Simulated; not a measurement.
# SrLaAlO4 (I4mm): S_O, q = +1, part 2 of 2

How does the lattice of SrLaAlO4 (I4mm) respond to S_O at charge +1, and which states lie at the filling edge? The model is a cell of 28 host atoms with 1 O taken out and 1 S put in.

Plane-wave PAW DFT, PBEsol; relaxation and single points of a defect supercell at fixed charge in a uniform background.

So far: Set-up; Geometry, PBEsol.

## (3) Single point

Level of this step: plane-wave PAW DFT, PBEsol; single point of a charged defect supercell on the structure relaxed with PBEsol; PAW set soft_1.

Defect states can disperse in a cell of this size, so the energy is taken again at a 2×2×2 shifted mesh, on the relaxed structure. This run also reports how far each state near the gap is spread, and the spin density at the nuclei.

The sampling is now a 2×2×2 shifted mesh.

Input file qp1_M1.point/input.yaml:

```yaml
crystal:
  checkpoint: "../qp1_M1.relax_smeared.run"
  host: checkpoint
total_charge: 1
basis:
  ecutwfc: 420
  xc_grid: 2
hamiltonian:
  xc: pbesol
  pseudopotentials: { kind: paw, paw: { folder: soft_1 }, xc_functional: pbe }
kpoints:
  mp_grid: { grid: [2, 2, 2], shift: [0.5, 0.5, 0.5] }
magnetization:
  spin_polarized: true
  initial_magnetization: 1
  spin_locking: { lock_magnetization: hard }
scf:
  occupations: { method: fermi_dirac, width: 0.01 }
  max_iter: 100
output:
  forces: true
  eigenvalues: true
  charged_corrections:
    epsilon: [4.33, 4.33, 4.43]
    static_epsilon: [22.4, 22.4, 18.57]
    defect_position: [0.419419, 0.419419, 0.677677]
  eigenstates: { localisation: true }
  populations: true
  efg: {}
checkpoint:
  read: "../qp1_M1.relax_smeared.run"
  write: "../qp1_M1.point.run"
  compress: false
  write_wavefunctions: false
  write_every: 100000
```

Command:

```sh
dft run input.yaml --threads 4 --pin off --max-ram 15073MiB --backend cpu --events-out ev --progress --plain --runs-dir out
```

Numbers of over 12 decimals in the logs are rounded to 6 here.

Output:

```text
[...]
crystal.checkpoint: the structure is that of <dir>, a `relax` run, at its step 8: its result, under pbesol at a charge of 1 e; 28 atoms read, 0 with a starting moment; crystal.structure_sha256 for this input is
La: projections on atomic orbitals take those of the free atom [Kr 4d10] 4f0 5s2 5p6 5d1 6s2, of charge +0.00 (hamiltonian.pseudopotentials.projection_atoms); the dataset's partial waves leave at most 1.9e-5 of an orbital's norm unspanned inside its sphere
Sr, La: output.efg is read without spin–orbit coupling, which moves field gradients at and beside such atoms by some per cent and up to a factor of two; PAW files take it under magnetization.noncollinear and magnetization.spin_orbit
[...]
Crystal: 28 atoms, lattice volume = 349.673 Å³
Basis set: ecut = 420 eV, 6833 PW (Γ), exchange–correlation on 108×108×96 points (8 copies of the dense FFT grid, shifted against one another)
Bands: 124, of which v1, the nominal top of the filled ones, is band 96 counted from 1 (95 counted from 0)
Symmetry: 1 space group operations
[...]
k-points: 4 of 8 (time reversal used)
[...]
Starting moments: Σ|m| = 1 μB on 28 of 28 sites; this step starts from the density that it was given
[...]
SCF iter  12: F=-50069.878781 eV  HF=-50069.878781 eV  |F-HF|=3.42e-10  |Δ(HF+E_count)|=   1.54e-9  Δρ=3.23e-7 (↑1.87e-7 ↓3.23e-7)  dr2=7.45e-10  dr2_m=4.96e-11  M=1.000 μB ∫|m|=1.085 μB  ethr=5.71e-12  ⟨swp⟩=3.1  Hψ=2051  notcnv=0
SCF 1 converged in 12 iterations: F = -50069.878781 eV  dr2 = 7.45e-10
[...]
SCF converged after 12 iterations
Stability checked in part: among states of this total moment the steps that led to this state did not find it unstable. No probe was made; neither looks for a lower state of another moment (fixed_total_moment; see scf.lower_state_search)
Magnetization: 1.0000 μB (96.0000 up, 95.0000 down)
Absolute magnetization: 1.0853 μB (∫|ρ↑−ρ↓|, with the PAW one-centre terms)
[...]
Per-site moments (μB) at R_I (Å): [(0.018479, 1.003430), (-0.000838769, 0.984358), (-0.000120613, 0.768478), [... 25 left out ...]
Free energy (F): -50069.878781 eV
[...]
Internal energy: -50069.876423 eV  (E = F + TS)
E sigma→0 (E₀):  -50069.877602 eV
Entropy (-TS):   -0.002358 eV (-0.084 meV/atom)
Fermi energy:    10.288758 (↑ 11.997416, ↓ 10.288487) eV
[...]
--- Forces (eV/Å), atoms counted from 1 ---
  atom   1  Sr     0.01869362    -0.01995922     0.11717762
  atom   2  La    -0.17840017     0.17504359    -0.22538108
  [... 1 atom left out ...]
  atom   4  S     -0.00006346     0.00107119     0.54150568
  [... 1 atom left out ...]
  atom   6  O     -0.05842662    -0.01029823    -0.09610221
  atom   7  O      0.00867744     0.05785099    -0.09313267
  [... 1 atom left out ...]
  atom   9  La    -0.00510107     0.13214061    -0.09431514
  [... 3 atoms left out ...]
  atom  13  O      0.08190079    -0.01036115     0.00395555
  [... 2 atoms left out ...]
  atom  16  La    -0.13199793     0.00527084    -0.09873899
  [... 4 atoms left out ...]
  atom  21  O      0.00892892    -0.08507611     0.00561271
  [... 2 atoms left out ...]
  atom  24  Al     0.08712251    -0.08146080    -0.04571646
  [... 4 atoms left out ...]
  max |Σ_I F_I| component: 1.47e-5 eV/Å
--- PAW observables at the nuclei: V_zz in 10²¹ V/m², potentials from the cell's mean, atoms counted from 1 ---
  atom   1  Sr V_zz =    +1.243335   η = 0.9058   by run symmetry: allowed
            electrostatic potential = -5515.691695 V   contact ρ = 413727.300995 e/Å³   contact ρ_s (e/Å³): all electrons +0.252186, valence +0.257112
  atom   2  La V_zz =   -10.486613   η = 0.2891   by run symmetry: allowed
[...]
atom   4  S  V_zz =   +10.066319   η = 0.0718   by run symmetry: allowed
[...]
atom   6  O  V_zz =    -3.175245   η = 0.7305   by run symmetry: allowed
[...]
atom   7  O  V_zz =    -3.180867   η = 0.7276   by run symmetry: allowed
[...]
atom   9  La V_zz =   -11.530159   η = 0.3095   by run symmetry: allowed
[...]
atom  13  O  V_zz =    -3.792910   η = 0.6351   by run symmetry: allowed
[...]
atom  16  La V_zz =   -11.591571   η = 0.2965   by run symmetry: allowed
[...]
atom  21  O  V_zz =    -3.785548   η = 0.6353   by run symmetry: allowed
[...]
atom  24  Al V_zz =    +0.688814   η = 0.0575   by run symmetry: allowed
[...]
F Makov-Payne    = n/a  (the rows are of the electrons' constant alone; dft place-levels tells what screens the charge)
[...]
--- Band table (eV; the first three rows and the last of 8) ---
[...]
[... further k-points left out ...]
--- Löwdin populations: 28 sites ---
  site symbol       q [e]    m [muB]
     0     Sr      8.1335     0.0110
     1     La     10.2708    -0.0070
  [... 1 atom left out ...]
     3      S      6.0805     0.3275
  [... 1 atom left out ...]
     5      O      6.7701     0.0687
     6      O      6.7697     0.0691
  [... 1 atom left out ...]
     8     La     10.2599    -0.0074
  [... 3 atoms left out ...]
    12      O      6.7385     0.1174
  [... 2 atoms left out ...]
    15     La     10.2602    -0.0074
  [... 4 atoms left out ...]
    20      O      6.7386     0.1172
  [... 2 atoms left out ...]
    23     Al      2.0741    -0.0062
  [... 4 atoms left out ...]
  spilling = 0.008573 (of n_electrons = 191.000000)
```

Run time: 32 s. Hardware: 4 threads of Arm Neoverse V1, shared host; peak memory 1.3 GiB; 2 min of CPU time.

Reading the cycles: dr2 is the Hartree energy of the density residual (eV), the measure of convergence; HF is the Harris–Foulkes estimate of the energy, which meets the free energy F at convergence.

Under PBEsol at a 2×2×2 shifted mesh the largest force component on this structure is 0.54 eV/Å, so it isn't at rest in these settings.

States next to the filling edge at the first k-point, on the run's own zero (eigenstates.tsv). The participation number counts the atoms that a state is spread over, of 28; bands count from 0.

```csv
spin,band,energy (eV),occupation,participation,largest share on,share
down,89,9.773,1.00,11.6,O12,0.16
down,90,9.930,1.00,13.2,O12,0.14
down,91,9.971,1.00,13.7,S4,0.16
down,92,9.980,1.00,12.4,O25,0.14
down,93,10.048,1.00,14.1,O12,0.11
down,94,10.213,1.00,12.1,S4,0.21
down,95,10.304,0.18,9.1,S4,0.26
down,96,13.761,0.00,11.0,La2,0.15
down,97,14.697,0.00,6.8,La2,0.22
down,98,14.845,0.00,5.3,La2,0.35
down,99,15.031,0.00,4.0,La2,0.47
up,90,9.841,1.00,13.3,S4,0.13
up,91,9.865,1.00,13.2,O12,0.14
up,92,9.912,1.00,14.1,O25,0.14
up,93,9.979,1.00,14.3,O18,0.11
up,94,10.061,1.00,15.1,S4,0.15
up,95,10.115,1.00,12.6,S4,0.20
up,96,13.755,0.00,11.0,La2,0.15
up,97,14.695,0.00,6.8,La2,0.22
up,98,14.843,0.00,5.3,La2,0.35
up,99,15.019,0.00,4.0,La2,0.47
up,100,15.031,0.00,5.9,La9,0.23
```

Valence electrons by atom (Löwdin), nearest atoms first, with the excess over far atoms of the same element, which can also hold differences between inequivalent host sites (the log counts sites from 0):

```csv
atom,distance from the centre (Å),electrons,excess
S4,0.20,6.081,-
Al24,2.27,2.074,0.066
O13,2.70,6.739,-0.005
O21,2.71,6.739,-0.005
Sr1,2.71,8.133,-0.012
O7,2.72,6.770,0.026
O6,2.72,6.770,0.026
La2,2.74,10.271,-
```

The largest moments in the atoms' spheres: S4 0.23, O13 0.10, O21 0.10, O12 0.08, O19 0.08, O7 0.06 μB.

Contact couplings A = (2/3) μ0 ge μB gN μN ρs / (2S h), for each element's most abundant magnetic isotope:

```csv
atom,isotope,distance from the centre (Å),contact spin density (e/Å³),A (MHz)
Al24,27Al,2.27,-0.0793,-13.7
S4,33S,0.20,0.240,12.2
La9,139La,2.76,-0.0945,-8.9
La16,139La,2.76,-0.0943,-8.9
Al10,27Al,4.27,-0.0451,-7.8
Al17,27Al,4.26,-0.0450,-7.8
Sr1,87Sr,2.71,0.252,-7.3
O13,17O,2.70,0.0794,-7.1
O21,17O,2.71,0.0791,-7.1
La2,139La,2.74,-0.0718,-6.8
```

## (4) A series in cutoff

qp1_M1.s0/input.yaml, as its differences from qp1_M1.point/input.yaml of step 3:

```diff
@@ -5,3 +5,3 @@
 basis:
-  ecutwfc: 420
+  ecutwfc: 250
   xc_grid: 2
@@ -26,8 +26,4 @@
     defect_position: [0.419419, 0.419419, 0.677677]
-  eigenstates: { localisation: true }
-  populations: true
-  efg: {}
 checkpoint:
-  read: "../qp1_M1.relax_smeared.run"
-  write: "../qp1_M1.point.run"
+  write: "../qp1_M1.s0.run"
   compress: false
```

Single points on the same structure, on Arm Neoverse V1, shared host:

```csv
setting,threads,energy less the last (eV),largest force (eV/Å),SCF cycles,time,peak memory (GiB)
250,4,22.7099,0.725,15,18 s,0.80
300,4,5.2812,0.539,16,23 s,0.95
350,4,1.0288,0.547,16,25 s,1.1
460,4,0.0126,0.541,16,40 s,1.4
600,4,0.0022,0.541,16,54 s,1.9
700,4,0.0000,0.541,16,64 s,2.3
```

From the caveats of place-levels on the PBEsol run of this state at a 2×2×2 shifted mesh, each cut to its opening words:

- charge +1 (1 μB): it parts from the run at its places by a charge that spreads by about 2 Å along one vector (1.1 Å or more is wide), by its potential at epsilon [4.33, 4.33, [...]
- charge +1 (1 μB): its alignment with the host at atomic sites is doubtful: the mean over the far sites moves by +0.1092 eV from their farther parts to their nearer, more than [...]
- charge +1 (1 μB): the host's ions (past the first shell or, of a walk that freed a part, those that it held) aren't shown at rest: they stand up to 0.104 Å off their sites, 1.49 [...]
- charge +1 (1 μB): its sublattices stand up to 0.0323 Å off the host's, which by the two runs' forces adds about -0.04 eV to its energy against the host's, and moves the band [...]

## (5) What came out

```yaml
charge: +1
total_moment: 1.00 μB, locked in the input
energy_gained_in_the_first_finished_relaxation_of_this_state_as_set_up: 2.15 eV, from the randomly displaced start
largest_displacement_from_the_ideal_sites: 0.27 Å
neighbours_of_s4: Al 2.46, Sr 2.51, La 2.78, La 2.78, La 2.78, La 2.79, O 2.84, O 2.84 Å
move_of_s4_off_its_site: 0.20 Å
states_at_the_filling_edge: filled in part
largest_moment_in_an_atom_s_sphere: 0.23 μB on S4
```

In words: At charge +1 the cell relaxes by 2.15 eV from its start (a figure that depends in part on that start) in its first finished relaxation; after the last one (PBEsol) atoms stand up to 0.27 Å from the ideal sites. place-levels (PBEsol) holds charge +1 at 1 μB, and puts (+1/0) at 0.06 eV above the valence top, with a gap of 3.04 eV. The energy fell by 2.154 eV from the randomly displaced start; against the sites as typed, Sr1 ends farthest off, by 0.27 Å, once the mean shift is taken out. Against a neutral run at the same places, place-levels reads the difference in charge as wide (2.04 Å where it is widest against the cell, wide from 1.08 Å); the carrier so read can be that of either run. Under PBEsol at a 2×2×2 shifted mesh, some levels at the filling edge are filled in part, under a smearing of 0.01 eV. Fixed occupations did not converge here, and a width of 0.01 eV did. Keep in mind: the images are only 6.8 Å apart; PBEsol makes the gap too small and tends to spread out bound carriers; spin–orbit coupling, which can matter with heavy atoms, is left out; force components of up to 0.54 eV/Å remain in a run at the final settings.

[Logs are printed without paths, hosts, clocks, repeated set-up lines and the standing remarks that a program may print on its own settings, such as how far it seeks lower states.]

[Hosts, paths, dates, database ids (printed as entryN), source tags and the programs' standing remarks are cut or masked in the printed files.]

[A defect's name tells the site on which it was built; relaxed atoms can leave that site.]

[For some hosts the program warned that the k-mesh of the response run may be too coarse for force constants and the static dielectric constant; such warnings are not shown here.]
